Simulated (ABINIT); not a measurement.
# SiC (F-43m): G0W0 with ABINIT, start to end, part 2 of 3

How does a plane-wave GW calculation on SiC (F-43m) run from the first input to the gap?

ABINIT 10.8.3; PBE and many-body steps on it, plane waves. Known limits of the many-body steps: not at the basis limit.

So far. Step 2 (Ground state): The gap is indirect, with the least direct gap 3.19 eV higher.

## Step 3: Bands along the symmetry lines

Level of this step: DFT, PBE, plane waves, norm-conserving pseudopotentials (ABINIT).

Levels along a band path, at the cheap level, show where the edges lie and whether the meshes to come will hold them.

Contents of run.abi:

```
acell 3*1.0 Angstrom
rprim 
  -0.000000000000 2.179000000000 2.179000000000
  2.179000000000 0.000000000000 2.179000000000
  2.179000000000 2.179000000000 -0.000000000000
ntypat 2
znucl 14 6
natom 2
typat 1 2
xred 
  0.000000000000 0.000000000000 0.000000000000
  0.250000000000 0.250000000000 0.250000000000
pp_dirpath "pseudos"
pseudos "Si.upf, C.upf"
ecut 37
iscf -2
irdden 1
kptopt 0
nkpt 50
kpt 
  0.00000000 0.00000000 0.00000000
  -0.06250000 -0.06250000 0.00000000
  -0.12500000 -0.12500000 0.00000000
  -0.18750000 -0.18750000 0.00000000
  -0.25000000 -0.25000000 0.00000000
  -0.31250000 -0.31250000 0.00000000
  -0.37500000 -0.37500000 0.00000000
  -0.43750000 -0.43750000 0.00000000
  -0.50000000 -0.50000000 0.00000000
  -0.48437500 -0.48437500 0.03125000
  -0.46875000 -0.46875000 0.06250000
  -0.45312500 -0.45312500 0.09375000
  -0.43750000 -0.43750000 0.12500000
  -0.42187500 -0.42187500 0.15625000
  -0.40625000 -0.40625000 0.18750000
  -0.39062500 -0.39062500 0.21875000
  -0.37500000 -0.37500000 0.25000000
  -0.37500000 0.00000000 0.37500000
  -0.32812500 0.00000000 0.32812500
  -0.28125000 0.00000000 0.28125000
  -0.23437500 0.00000000 0.23437500
  -0.18750000 0.00000000 0.18750000
  -0.14062500 0.00000000 0.14062500
  -0.09375000 0.00000000 0.09375000
  -0.04687500 0.00000000 0.04687500
  0.00000000 0.00000000 0.00000000
  0.00000000 0.00000000 0.06250000
  0.00000000 0.00000000 0.12500000
  0.00000000 0.00000000 0.18750000
  0.00000000 0.00000000 0.25000000
  0.00000000 0.00000000 0.31250000
  0.00000000 0.00000000 0.37500000
  0.00000000 0.00000000 0.43750000
  0.00000000 0.00000000 0.50000000
  -0.06250000 -0.03125000 0.46875000
  -0.12500000 -0.06250000 0.43750000
  -0.18750000 -0.09375000 0.40625000
  -0.25000000 -0.12500000 0.37500000
  -0.31250000 -0.15625000 0.34375000
  -0.37500000 -0.18750000 0.31250000
  -0.43750000 -0.21875000 0.28125000
  -0.50000000 -0.25000000 0.25000000
  -0.50000000 -0.28125000 0.21875000
  -0.50000000 -0.31250000 0.18750000
  -0.50000000 -0.34375000 0.15625000
  -0.50000000 -0.37500000 0.12500000
  -0.50000000 -0.40625000 0.09375000
  -0.50000000 -0.43750000 0.06250000
  -0.50000000 -0.46875000 0.03125000
  -0.50000000 -0.50000000 0.00000000
istwfk *1
nband 11
nbdbuf 2
tolwfr 1e-08
nstep 40
prtwf 0
prtvol 0
indata_prefix "in"
outdata_prefix "out"
tmpdata_prefix "tmp"
```

Started as:

```bash
$ OMP_NUM_THREADS=1 mpirun -n 8 abinit run.abi > log
```

Numbers of over 12 decimals in the logs are rounded to 6 here.

Output:

```text
.Version 10.8.3 of ABINIT. v10.8.2 released Aug 2026.

 Symmetries : space group F-4 3 m (#216); Bravais cF (face-center cubic)
[... echo of the input left out ...]
== DATASET  1 ==================================================================
-   mpi_nproc: 8, omp_nthreads: 1 (-1 if OMP is not activated)

--- !DatasetInfo
iteration_state: {dtset: 1, }
dimensions: {natom: 2, nkpt: 50, mband: 11, nsppol: 1, nspinor: 1, nspden: 1, mpw: 1524, }
cutoff_energies: {ecut:  37.0, pawecutdg:  -1.0, }
electrons: {nelect:   8.00000000E+00, charge:   0.00000000E+00, occopt:   1.00000000E+00, tsmear:   1.00000000E-02, }

 Real(R)+Recip(G) space primitive vectors, cartesian coordinates (Bohr,Bohr^-1):
 R(1)=  0.0000000  4.1177132  4.1177132  G(1)= -0.1214266  0.1214266  0.1214266
 R(2)=  4.1177132  0.0000000  4.1177132  G(2)=  0.1214266 -0.1214266  0.1214266
 R(3)=  4.1177132  4.1177132  0.0000000  G(3)=  0.1214266  0.1214266 -0.1214266
 Unit cell volume ucvol=  1.3963629E+02 bohr^3
 Angles (23,13,12)=  6.00000000E+01  6.00000000E+01  6.00000000E+01 degrees

 getcut: wavevector=  0.0000  0.0000  0.0000  ngfft=  32  32  32
         ecut(hartree)=     37.000   => boxcut(ratio)=   2.00684

--- Pseudopotential description ------------------------------------------------
- Si Generated using ONCVPSP code by D. R. Hamann
- 14.00000   4.00000  171031                  znucl, zion, pspdat
12 -101130 2 -1 1510                          pspcod,pspxc,lmax,lloc,mmax
     nproj     2     2     2
  pspatm : epsatm=    9.34321561
         --- l  ekb(1:nproj) -->
             0    5.168965    0.829883
             1    2.571282    0.578307
             2   -2.427311   -0.488097
 pspatm: atomic psp has been read  and splines computed

- C Generated using ONCVPSP code by D. R. Hamann
-  6.00000   4.00000  171031                  znucl, zion, pspdat
12 -101130 1 -1 1248                          pspcod,pspxc,lmax,lloc,mmax
     nproj     2     2     0
  pspatm : epsatm=    4.31346680
         --- l  ekb(1:nproj) -->
[...]
pspatm: atomic psp has been read  and splines computed

--------------------------------------------------------------------------------

================================================================================
 prteigrs : about to open file out_EIG
 Non-SCF case, kpt    1 (  0.00000  0.00000  0.00000), residuals and eigenvalues=
  7.31E-09  4.96E-09  5.11E-09  9.57E-09  4.44E-09  2.28E-09  5.11E-09  7.08E-09
[...]
-3.1511E-01  2.5118E-01  2.5118E-01  2.5118E-01  4.7989E-01  5.1987E-01
  5.1987E-01  5.1987E-01  7.8510E-01  7.8510E-01  8.5604E-01
 Non-SCF case, kpt    2 ( -0.06250 -0.06250  0.00000), residuals and eigenvalues=
  9.46E-10  3.51E-09  2.94E-09  7.57E-09  2.73E-09  5.13E-09  2.12E-09  7.33E-09
[...]
-3.1136E-01  2.3949E-01  2.4389E-01  2.4389E-01  4.8954E-01  5.1068E-01
[...]
1.01E-09  2.75E-09  3.28E-09  3.77E-09  2.35E-09  4.84E-09  1.51E-09  8.94E-09
[...]
-3.0018E-01  2.1014E-01  2.2553E-01  2.2553E-01  4.7852E-01  5.1628E-01
  5.5867E-01  5.5867E-01  6.7428E-01  8.0189E-01  9.1296E-01
[...]
Non-SCF case, kpt   49 ( -0.50000 -0.46875  0.03125), residuals and eigenvalues=
[...]
-1.3046E-01 -3.4798E-02  1.3098E-01  1.3132E-01  3.0612E-01  4.1484E-01
  7.5986E-01  7.6594E-01  7.9086E-01  9.7615E-01  1.0605E+00
 Non-SCF case, kpt   50 ( -0.50000 -0.50000  0.00000), residuals and eigenvalues=
[...]
-1.3075E-01 -3.5551E-02  1.3389E-01  1.3389E-01  3.0121E-01  4.1043E-01
  7.6569E-01  7.6569E-01  7.9395E-01  9.8755E-01  1.0706E+00

--- !ResultsGS
iteration_state: {dtset: 1, }
comment   : Summary of ground state results
lattice_vectors:
- [ -0.0000000,   4.1177132,   4.1177132, ]
- [  4.1177132,   0.0000000,   4.1177132, ]
- [  4.1177132,   4.1177132,  -0.0000000, ]
lattice_lengths: [   5.82333,    5.82333,    5.82333, ]
lattice_angles: [ 60.000,  60.000,  60.000, ] # degrees, (23, 13, 12)
lattice_volume:   1.3963629E+02
convergence: {deltae:  0.000E+00, res2:  0.000E+00, residm:  9.981E-09, diffor:  0.000E+00, }
etotal    :  -1.02697872E+01
entropy   :   0.00000000E+00
fermie    :   2.51183540E-01
cartesian_stress_tensor: null
pressure_GPa: null
xred      :
- [  0.0000E+00,   0.0000E+00,   0.0000E+00, Si]
- [  2.5000E-01,   2.5000E-01,   2.5000E-01,  C]
cartesian_forces: null
force_length_stats: {min: null, max: null, mean: null, }

 Integrated electronic density in atomic spheres:
 ------------------------------------------------
 Atom  Sphere_radius  Integrated_density
[...]
================================================================================

 ----iterations are completed or convergence reached----

 Mean square residual over all n,k,spin=   47.481E-10; max=  99.808E-10
 reduced coordinates (array xred) for    2 atoms
[...]
cartesian coordinates (angstrom) at end:
    1      0.000000     0.000000     0.000000
    2      1.089500     1.089500     1.089500
 length scales=  1.889726125908  1.889726125908  1.889726125908 bohr
              =  1.000000000000  1.000000000000  1.000000000000 angstroms
 prteigrs : about to open file out_EIG
 Eigenvalues (hartree) for nkpt=  50  k points:
 kpt#   1, nband= 11, wtk=  1.00000, kpt=  0.0000  0.0000  0.0000 (reduced coord)
[...]
kpt#   2, nband= 11, wtk=  1.00000, kpt= -0.0625 -0.0625  0.0000 (reduced coord)
[...]
kpt#   3, nband= 11, wtk=  1.00000, kpt= -0.1250 -0.1250  0.0000 (reduced coord)
[...]
kpt#  49, nband= 11, wtk=  1.00000, kpt= -0.5000 -0.4687  0.0313 (reduced coord)
  -0.13046   -0.03480    0.13098    0.13132    0.30612    0.41484    0.75986    0.76594
   0.79086    0.97615    1.06049
 kpt#  50, nband= 11, wtk=  1.00000, kpt= -0.5000 -0.5000  0.0000 (reduced coord)
  -0.13075   -0.03555    0.13389    0.13389    0.30121    0.41043    0.76569    0.76569
   0.79395    0.98755    1.07056

== END DATASET(S) ==============================================================
================================================================================

 -outvars: echo values of variables after computation  --------
            nband          11
             nkpt          50
          spgroup         216
 [... the other variables as echoed above ...]

 Calculation completed.
```

Run time: 7 s. Hardware: 8 MPI ranks of AMD EPYC 7R43, shared host; peak memory 0.51 GiB; 52 s of CPU time.

Numbers from this step:

```yaml
gap: 1.361 eV
k_of_the_valence_top: 0, 0, 0
k_of_the_conduction_bottom: -0.5, -0.5, 0
least_direct_gap: 4.553 eV
```

The gap is 1.361 eV, as in the run before at this level.

Electronic bands along the path, in eV, zero at the top of the highest filled band; v1 is the highest filled band, c1 the lowest empty one:

```tsv
point	v4	v3	v2	v1	c1	c2	c3	c4
Γ	-15.41	0.00	0.00	0.00	6.22	7.31	7.31	7.31
halfway	-13.81	-3.35	-1.94	-1.94	4.06	6.35	10.58	10.58
X	-10.39	-7.80	-3.19	-3.19	1.36	4.33	14.00	14.00
halfway	-10.34	-7.64	-4.23	-3.04	2.10	5.31	13.33	13.54
U	-10.39	-7.28	-5.55	-2.60	3.11	7.78	11.84	12.45
jump to K	-10.39	-7.28	-5.55	-2.60	3.11	7.78	11.84	12.45
halfway	-13.64	-4.48	-2.93	-0.54	6.77	7.84	8.25	9.05
Γ	-15.41	0.00	0.00	0.00	6.22	7.31	7.31	7.31
halfway	-14.21	-4.30	-0.61	-0.61	5.99	7.91	7.91	9.35
L	-11.84	-8.54	-1.05	-1.05	5.43	7.23	7.23	10.05
halfway	-11.20	-7.83	-3.71	-2.26	5.25	7.28	10.15	11.00
W	-10.16	-7.03	-4.99	-4.69	5.21	9.44	9.45	9.79
halfway	-10.28	-7.49	-4.07	-4.05	3.06	6.02	11.94	13.32
X	-10.39	-7.80	-3.19	-3.19	1.36	4.33	14.00	14.00
```

The electronic bands as a text plot (rows in eV, shown from -8.0 to 7.4 only):

```
    7.0 |+++++           +      ++++++++        +++++++
    6.4 |++++ ++                     +++++++
    5.8 |       ++      +     ++            +++++ ++++       +
    5.1 |    +    +    +    ++                   +    ++++++  +
    4.5 |          ++++                                     +  ++
    3.8 |     ++           +
    3.2 |       ++        +                                  +
    2.6 |               ++                                    +
    1.9 |         +   ++                                       +
    1.3 |          +++                                          +
    0.6 |
    0.0 |**                      **********
   -0.6 |  **                   *  ***  *  *****
   -1.3 |  ***              ****         **     *****
   -1.9 |    ***           *     ****               **
   -2.6 |       ***      **                *         **
   -3.2 |     **   ******       ***                    *       **
   -3.8 |                     **                      * *    **
   -4.5 |       **     **       *           *          * ****
   -5.1 |                *  **                          ****
   -5.8 |         *       **  **             **
   -6.4 |                   **
   -7.0 |          **     **                   *        *****
   -7.7 |            *****                            **     ****
         Γ           X  U|K            Γ         L        W     X
```

## Step 4: Empty states on the mesh, 6×6×6 mesh, 107 bands

The sums over transitions need many empty states on a uniform mesh; this step solves for them.

Contents of run.abi:

```
acell 3*1.0 Angstrom
rprim 
  -0.000000000000 2.179000000000 2.179000000000
  2.179000000000 0.000000000000 2.179000000000
  2.179000000000 2.179000000000 -0.000000000000
ntypat 2
znucl 14 6
natom 2
typat 1 2
xred 
  0.000000000000 0.000000000000 0.000000000000
  0.250000000000 0.250000000000 0.250000000000
pp_dirpath "pseudos"
pseudos "Si.upf, C.upf"
ecut 37
ngkpt 6 6 6
nshiftk 1
shiftk 0 0 0
kptopt 1
chksymbreak 0
irdden 1
istwfk *1
nband 107
prtvol 0
optdriver 6
gwr_task "HDIAGO"
paral_kgb 0
occopt 1
indata_prefix "in"
outdata_prefix "out"
tmpdata_prefix "tmp"
```

Output:

```text
[banner, memory and clock lines left out]
.Version 10.8.3 of ABINIT. v10.8.2 released Aug 2026.

 Symmetries : space group F-4 3 m (#216); Bravais cF (face-center cubic)
[... echo of the input left out ...]
== DATASET  1 ==================================================================
-   mpi_nproc: 8, omp_nthreads: 1 (-1 if OMP is not activated)

--- !DatasetInfo
iteration_state: {dtset: 1, }
dimensions: {natom: 2, nkpt: 16, mband: 107, nsppol: 1, nspinor: 1, nspden: 1, mpw: 1524, }
cutoff_energies: {ecut:  37.0, pawecutdg:  -1.0, }
electrons: {nelect:   8.00000000E+00, charge:   0.00000000E+00, occopt:   1.00000000E+00, tsmear:   1.00000000E-02, }

.Using double precision arithmetic; gwpc =  8

- Reading GS density from: in_DEN

--- Pseudopotential description ------------------------------------------------
- Si Generated using ONCVPSP code by D. R. Hamann
- 14.00000   4.00000  171031                  znucl, zion, pspdat
12 -101130 2 -1 1510                          pspcod,pspxc,lmax,lloc,mmax
     nproj     2     2     2
  pspatm : epsatm=    9.34321561
         --- l  ekb(1:nproj) -->
             0    5.168965    0.829883
             1    2.571282    0.578307
             2   -2.427311   -0.488097
 pspatm: atomic psp has been read  and splines computed

- C Generated using ONCVPSP code by D. R. Hamann
-  6.00000   4.00000  171031                  znucl, zion, pspdat
12 -101130 1 -1 1248                          pspcod,pspxc,lmax,lloc,mmax
     nproj     2     2     0
  pspatm : epsatm=    4.31346680
         --- l  ekb(1:nproj) -->
             0    6.481548    0.385504
             1   -4.199961   -0.877517
 pspatm: atomic psp has been read  and splines computed

   1.09253459E+02                                ecore*ucvol(ha*bohr**3)

 Total charge density [el/Bohr^3]
)     Maximum=    2.7627E-01  at reduced coord.    0.1875    0.2188    0.4063
)     Minimum=    1.3992E-03  at reduced coord.    0.0000    0.0000    0.0000
   Integrated=    8.0000E+00

 === KS gaps after direct diagonalization ===
 Indirect band gap semiconductor
 Fundamental gap:     1.361 (eV)
   VBM:     6.835 (eV) at k: [ 0.0000E+00,  0.0000E+00,  0.0000E+00]
   CBM:     8.196 (eV) at k: [ 5.0000E-01,  5.0000E-01,  0.0000E+00]
 Direct gap:         4.553 (eV) at k: [ 5.0000E-01,  5.0000E-01,  0.0000E+00]

== END DATASET(S) ==============================================================

 -outvars: echo values of variables after computation  --------
           etotal      0.0000000000E+00
            nband         107
             nkpt          16
          spgroup         216
 [... the other variables as echoed above ...]

 Calculation completed.
```

Elapsed: 12 s, on 8 MPI ranks; peak memory 1.5 GiB.

This step gave:

```
gap                                                           : 1.361 eV
k of the valence top                                          : 0, 0, 0
k of the conduction bottom                                    : 0.5, 0.5, 0
least direct gap                                              : 4.553 eV
k points computed                                             : 16
lowest point of the top converged band, above the valence top : 141.1380 eV
```

On this mesh the gap is 1.361 eV.

## Step 5: Screening, 6×6×6 mesh, 99 bands, screening to 217.7 eV

The RPA dielectric matrix is built and inverted for each q.

This step: RPA screening on PBE, plane waves, norm-conserving pseudopotentials.

run.abi, as its differences from that of step 4:

```diff
@@ -20,10 +20,11 @@
 chksymbreak 0
-irdden 1
 istwfk *1
-nband 107
-prtvol 0
-optdriver 6
-gwr_task "HDIAGO"
-paral_kgb 0
 occopt 1
+irdwfk 1
+optdriver 3
+nband 99
+ecuteps 8
+inclvkb 2
+awtr 1
+symchi 1
 indata_prefix "in"
```

Output:

```text
.Version 10.8.3 of ABINIT. v10.8.2 released Aug 2026.

 Symmetries : space group F-4 3 m (#216); Bravais cF (face-center cubic)
[... echo of the input left out ...]
== DATASET  1 ==================================================================
-   mpi_nproc: 8, omp_nthreads: 1 (-1 if OMP is not activated)

--- !DatasetInfo
iteration_state: {dtset: 1, }
dimensions: {natom: 2, nkpt: 16, mband: 99, nsppol: 1, nspinor: 1, nspden: 1, mpw: 1524, }
cutoff_energies: {ecut:  37.0, pawecutdg:  -1.0, }
electrons: {nelect:   8.00000000E+00, charge:   0.00000000E+00, occopt:   1.00000000E+00, tsmear:   1.00000000E-02, }

 SCREENING: Calculation of the susceptibility and dielectric matrices

 Based on a program developped by R.W. Godby, V. Olevano, G. Onida, and L. Reining.
 Incorporated in ABINIT by V. Olevano, G.-M. Rignanese, and M. Torrent.
.Using double precision arithmetic ; gwpc =  8

[... cell and pseudopotentials left out ...]
--------------------------------------------------------------------------------

 ==== K-mesh for the wavefunctions ====
 Number of points in the irreducible wedge :    16
[... list of points left out ...]
 Together with 24 symmetry operations and time-reversal symmetry
 yields   216 points in the full Brillouin Zone.

 ==== Q-mesh for the screening function ====
 Number of points in the irreducible wedge :    16
[... list of points left out ...]
 Together with 24 symmetry operations and time-reversal symmetry
 yields   216 points in the full Brillouin Zone.

 setmesh: FFT mesh size selected  =    24x   24x   24
          total number of points  =        13824

 vcoul_init : cutoff-mode = AUXILIARY_FUNCTION
 q-points for optical limit:   1
     1)      0.000010    0.000020    0.000030

- screening: taking advantage of time-reversal symmetry
- Maximum band index for partially occupied states nbvw = 4
- Remaining bands to be divided among processors   nbcw = 95
- Number of bands treated by each node ~11

 Number of electrons calculated from density =    8.0000; Expected =    8.0000
 average of density, n =  0.057292
 r_s =    1.6092
 omega_plasma =   23.0888 [eV]

 calculating chi0 at frequencies [eV] :
  1    0.000000E+00    0.000000E+00
  2    0.000000E+00    2.308880E+01

--------------------------------------------------------------------------------
  q-point number  1        q = ( 0.000000, 0.000000, 0.000000) [r.l.u.]
--------------------------------------------------------------------------------
[... chi0 elements left out ...]
 For q-point:  0.000010 0.000020 0.000030
  dielectric constant =   7.0822
  dielectric constant without local fields =   7.7434

  Average fulfillment of the sum rule on Im[epsilon] for q-point    1 :     91.32  [%]
[... wings left out ...]
  q-point number  2        q = ( 0.166667, 0.000000, 0.000000) [r.l.u.]
--------------------------------------------------------------------------------
[... chi0 elements left out ...]
  Average fulfillment of the sum rule on Im[epsilon] for q-point    2 :     95.94  [%]

 [... 14 further q-points ...]
```

It took 38 s on 8 MPI ranks; peak memory 1.2 GiB; 5 min of CPU time.

This step gave:

- ε∞ with local fields, on this mesh, along the program's q direction: 7.082
- the same without local fields: 7.743
- plasma frequency: 23.09 eV
- plane waves in the screening matrix: 169

Local fields lower ε∞ by 9 %.

[end of part 2 of 3]

[Paths, hosts, dates, memory and timing lines, banners, echoed tables and standing remarks are left out of the program output.]

[Logs are printed without paths, hosts, clocks, repeated set-up lines and the standing remarks that a program may print on its own settings, such as how far it seeks lower states.]

[Runs of the session that timed out or met a known fault of the program may be left out.]

[Hosts, paths, dates, database ids (printed as entryN), source tags and the programs' standing remarks are cut or masked in the printed files.]

[G0W0 gaps are taken among the corrected bands and points alone; a level outside them can change the order at an edge.]

[Where the unnamed code stands beside ABINIT at settings called matched, ABINIT's density can come from a denser mesh and the files from another edition; pairs whose starting gaps differed by over 0.03 eV were left out, so agreement reads better than it is.]
